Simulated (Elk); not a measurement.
# AlP (F-43m): optical spectra by all-electron TDDFT kernels and BSE, part 2 of 2

Wanted: ε₂ and ε(0) of AlP (F-43m) at five levels, with cost.

Elk 11.2.3 (patched build); PBE with a scissors shift, linear response and BSE, all-electron APW+lo. Known limits of the many-body steps: not at the basis limit; coarse k mesh; bindings not settled in the k mesh.

So far. Step 8 (Adiabatic LDA kernel): ε(0) = 8.10, tallest peak 30.9 at 5.66 eV. Step 10 (BSE): ε(0) = 9.42, tallest peak 44.1 at 4.26 eV; lowest state 4.172 eV.

### Step 11. BSE, triplet (no exchange term)

Level of this step: Bethe-Salpeter equation on PBE with a scissors shift, all-electron APW+lo (Elk).

Input file elk.in:

```
tasks
  185
  186
  187

xctype
  20

rgkmax
  8.5

gmaxvr
  18.0

lmaxapw
  10

lmaxo
  8

nxlo
  2

lorbcnd
  .true.

autolinengy
  .true.

tshift
  .false.

ngridk
  4 4 4

vkloff
  0.05 0.15 0.25

nempty
  10

swidth
  0.00551

scissor
  0.03957

gmaxrf
  2.5

wplot
  266 100 0
  0.0 0.4894

optcomp
  1 1
  2 2
  3 3

nvbse
  3

ncbse
  3

hxbse
  .false.

sppath
  './'

avec
  -0.0000000000 5.1712047621 5.1712047621
  5.1712047621 -0.0000000000 5.1712047621
  5.1712047621 5.1712047621 -0.0000000000

atoms
  2
  'Al.in'
  1
  0.0000000000 0.0000000000 0.0000000000
  'P.in'
  1
  0.7500000000 0.7500000000 0.7500000000
```

On the command line:

```sh
$ OMP_NUM_THREADS=8 elk > log
```

Numbers of over 12 decimals in the logs are rounded to 6 here.

The log of the run:

```text
┌─────────────────────────────────┐
│ Elk code version 11.2.3 started │
└─────────────────────────────────┘

Info(readinput): the functional depends on the density's gradient
 muffin-tin radial points multiplied by    2.00000
 (not where nrmtscf is given)

┌────────────────────┐
│ Current task : 185 │
└────────────────────┘

Info(writehmlbse): setting up BSE Hamiltonian matrix
Info(hmldbse): 1 of 64 k-points
Info(hmldbse): 3 of 64 k-points
[... further progress lines ...]

Info(writehmlbse): BSE Hamiltonian matrix written to HMLBSE.OUT

┌────────────────────┐
│ Current task : 186 │
└────────────────────┘
Info(writeevbse): diagonalising the BSE Hamiltonian matrix

Info(writeevbse):
 BSE eigenvectors and eigenvalues written to EVBSE.OUT
 BSE eigenvalues written to EIGVAL_BSE.OUT

┌────────────────────┐
│ Current task : 187 │
└────────────────────┘

Info(dielectric_bse):
 dielectric tensor written to EPSILON_BSE_ij.OUT
 for components
  i = 1, j = 1
  i = 2, j = 2
  i = 3, j = 3

┌──────────────────┐
│ Elk code stopped │
└──────────────────┘
```

Run time: 13 s. Hardware: 8 threads of Arm Neoverse V2, shared host; peak memory 0.23 GiB.

The lowest triplet lies at 4.091 eV; without spin-orbit coupling triplets are dark, so no spectrum is read.

### Step 12. BSE, no direct term

Edit elk.in of step 11 so:

```diff
@@ -65,3 +65,3 @@
 
-hxbse
+hdbse
   .false.
```

On the command line:

```sh
$ OMP_NUM_THREADS=8 elk > log
```

The log of the run:

```text
┌─────────────────────────────────┐
│ Elk code version 11.2.3 started │
└─────────────────────────────────┘

Info(readinput): the functional depends on the density's gradient
 muffin-tin radial points multiplied by    2.00000
 (not where nrmtscf is given)

┌────────────────────┐
│ Current task : 185 │
└────────────────────┘

Info(writehmlbse): setting up BSE Hamiltonian matrix
Info(hmlxbse): 1 of 64 k-points
Info(hmlxbse): 3 of 64 k-points
[... further progress lines ...]

Info(writehmlbse): BSE Hamiltonian matrix written to HMLBSE.OUT

┌────────────────────┐
│ Current task : 186 │
└────────────────────┘
Info(writeevbse): diagonalising the BSE Hamiltonian matrix

Info(writeevbse):
 BSE eigenvectors and eigenvalues written to EVBSE.OUT
 BSE eigenvalues written to EIGVAL_BSE.OUT

┌────────────────────┐
│ Current task : 187 │
└────────────────────┘

Info(dielectric_bse):
 dielectric tensor written to EPSILON_BSE_ij.OUT
 for components
  i = 1, j = 1
  i = 2, j = 2
  i = 3, j = 3

┌──────────────────┐
│ Elk code stopped │
└──────────────────┘
```

Elapsed: 7.5 s, on 8 threads; peak memory 0.22 GiB; 58 s of CPU time.

ε(0) = 7.82, tallest peak 30.6 at 5.71 eV; lowest state 4.586 eV.

### Step 13. BSE, fewer transitions

Edit elk.in of step 12 so:

```diff
@@ -60,9 +60,6 @@
 nvbse
-  3
+  2
 
 ncbse
-  3
-
-hdbse
-  .false.
+  2
```

On the command line:

```sh
$ OMP_NUM_THREADS=8 elk > log
```

The log of the run:

```text
┌─────────────────────────────────┐
│ Elk code version 11.2.3 started │
└─────────────────────────────────┘

Info(readinput): the functional depends on the density's gradient
 muffin-tin radial points multiplied by    2.00000
 (not where nrmtscf is given)

┌────────────────────┐
│ Current task : 185 │
└────────────────────┘

Info(writehmlbse): setting up BSE Hamiltonian matrix
Info(hmlxbse): 1 of 64 k-points
Info(hmlxbse): 5 of 64 k-points
[... further progress lines ...]

Info(writehmlbse): BSE Hamiltonian matrix written to HMLBSE.OUT

┌────────────────────┐
│ Current task : 186 │
└────────────────────┘
Info(writeevbse): diagonalising the BSE Hamiltonian matrix

Info(writeevbse):
 BSE eigenvectors and eigenvalues written to EVBSE.OUT
 BSE eigenvalues written to EIGVAL_BSE.OUT

┌────────────────────┐
│ Current task : 187 │
└────────────────────┘

Info(dielectric_bse):
 dielectric tensor written to EPSILON_BSE_ij.OUT
 for components
  i = 1, j = 1
  i = 2, j = 2
  i = 3, j = 3

┌──────────────────┐
│ Elk code stopped │
└──────────────────┘
```

Run time: 15 s. Hardware: 8 threads; peak memory 0.24 GiB; 1.9 min of CPU time.

ε(0) = 8.54, tallest peak 39.4 at 4.26 eV; lowest state 4.178 eV.

### Step 14. BSE, beyond Tamm-Dancoff

Edit elk.in of step 13 so:

```diff
@@ -60,6 +60,9 @@
 nvbse
-  2
+  3
 
 ncbse
-  2
+  3
+
+bsefull
+  .true.
```

On the command line:

```sh
$ OMP_NUM_THREADS=8 elk > log
```

The log of the run:

```text
┌─────────────────────────────────┐
│ Elk code version 11.2.3 started │
└─────────────────────────────────┘

Info(readinput): the functional depends on the density's gradient
 muffin-tin radial points multiplied by    2.00000
 (not where nrmtscf is given)

┌────────────────────┐
│ Current task : 185 │
└────────────────────┘

Info(writehmlbse): setting up BSE Hamiltonian matrix
Info(hmlxbse): 1 of 64 k-points
Info(hmlxbse): 7 of 64 k-points
[... further progress lines ...]

Info(writehmlbse): BSE Hamiltonian matrix written to HMLBSE.OUT

┌────────────────────┐
│ Current task : 186 │
└────────────────────┘
Info(writeevbse): diagonalising the BSE Hamiltonian matrix

Info(writeevbse):
 BSE eigenvectors and eigenvalues written to EVBSE.OUT
 BSE eigenvalues written to EIGVAL_BSE.OUT

┌────────────────────┐
│ Current task : 187 │
└────────────────────┘

Info(dielectric_bse):
 dielectric tensor written to EPSILON_BSE_ij.OUT
 for components
  i = 1, j = 1
  i = 2, j = 2
  i = 3, j = 3

┌──────────────────┐
│ Elk code stopped │
└──────────────────┘
```

The job ended after 37 s (8 threads; peak memory 0.28 GiB).

ε(0) = 9.45, tallest peak 44.5 at 4.26 eV; lowest state 4.171 eV.

### Step 15. BSE, another G cutoff than the screening file's

Edit elk.in of step 14 so:

```diff
@@ -48,3 +48,3 @@
 gmaxrf
-  2.5
+  3.5
 
@@ -64,5 +64,2 @@
   3
-
-bsefull
-  .true.
```

On the command line:

```sh
$ OMP_NUM_THREADS=8 elk > log
```

The log of the run:

```text
┌─────────────────────────────────┐
│ Elk code version 11.2.3 started │
└─────────────────────────────────┘

Info(readinput): the functional depends on the density's gradient
 muffin-tin radial points multiplied by    2.00000
 (not where nrmtscf is given)

┌────────────────────┐
│ Current task : 185 │
└────────────────────┘

Info(writehmlbse): setting up BSE Hamiltonian matrix
Info(hmlxbse): 1 of 64 k-points
Info(hmlxbse): 4 of 64 k-points
[... further progress lines ...]

Error(getcfgq): differing ng for q-point 1
 current : 181
 file    : 65
 in file EPSINV.OUT

Error(getcfgq): the file is not of this copy's label : EPSINV.OUT
 make it anew with this program

Program received signal SIGSEGV: Segmentation fault - invalid memory reference.

Backtrace for this error:
```

It took 6.9 s on 8 threads; peak memory 0.21 GiB.

The run stopped with an error after 6.9 s.

The program's words: Error(getcfgq): differing ng for q-point 1 in file EPSINV.OUT

The fault put into this input: another G cutoff than the screening file's.

### Step 16. The spectra together

All on the shifted 4×4×4 mesh, broadened by 0.15 eV. Times are wall times on 8 threads of Arm Neoverse V2, shared host, good to a factor of about two. BSE times leave out the screening step.

```csv
level,ε(0),tallest peak (eV),height,lowest state (eV),binding (eV),time
independent particles,8.70,5.61,36.5,-,-,1.1 s
RPA with local fields,7.92,5.66,29.5,-,-,2.6 s
bootstrap kernel,8.64,4.81,37.7,-,-,1.8 s
adiabatic LDA kernel,8.10,5.66,30.9,-,-,2.9 s
BSE,9.42,4.26,44.1,4.172,0.399,19 s
"BSE, triplet (no exchange term)",-,-,-,4.091,0.480,13 s
"BSE, no direct term",7.82,5.71,30.6,4.586,-0.015,7.5 s
"BSE, fewer transitions",8.54,4.26,39.4,4.178,0.393,15 s
"BSE, beyond Tamm-Dancoff",9.45,4.26,44.5,4.171,0.399,37 s
```

### Step 17. Summary of results

```yaml
pbe_gap: 1.59 eV
tb09_gap: 2.40 eV (loop not fully converged; the shift rests on it)
lowest_exciton_bse: 4.17 eV (not settled in the k mesh)
kernel_nearest_to_bse: bootstrap kernel
```

Judged by the weight under ε₂ up to 1 eV above the direct gap, bootstrap kernel comes nearest to BSE (76 % of it); the others hold 65 % (independent particles), 57 % (adiabatic LDA kernel) and 55 % (RPA with local fields). BSE puts the lowest exciton at 4.17 eV, 0.40 eV under the least direct gap on this mesh; one mesh cell's Coulomb term is 0.37 eV, so the binding is not shown settled. Local fields lower ε(0) from 8.70 to 7.92. BSE gives 9.42 from its narrow window of bands, against 7.82 without the direct term. No kernel puts its tallest peak under the direct gap; smaller peaks under it are not judged by this test. The variant «triplet (no exchange term)» moves the lowest state by −0.081 eV. The variant «no direct term» moves the lowest state by +0.414 eV. The variant «fewer transitions» moves the lowest state by +0.006 eV. The variant «beyond Tamm-Dancoff» moves the lowest state by under 1 meV. The mesh is coarse, so peak shapes are jagged and only trends between levels carry over. The shifted mesh breaks the symmetry, so axes that should agree can differ.

[Paths, hosts, dates, memory and timing lines, banners, echoed tables and standing remarks are left out of the program output.]

[Logs are printed without paths, hosts, clocks, repeated set-up lines and the standing remarks that a program may print on its own settings, such as how far it seeks lower states.]

[Runs of the session that timed out or met a known fault of the program may be left out.]

[Hosts, paths, dates, database ids (printed as entryN), source tags and the programs' standing remarks are cut or masked in the printed files.]
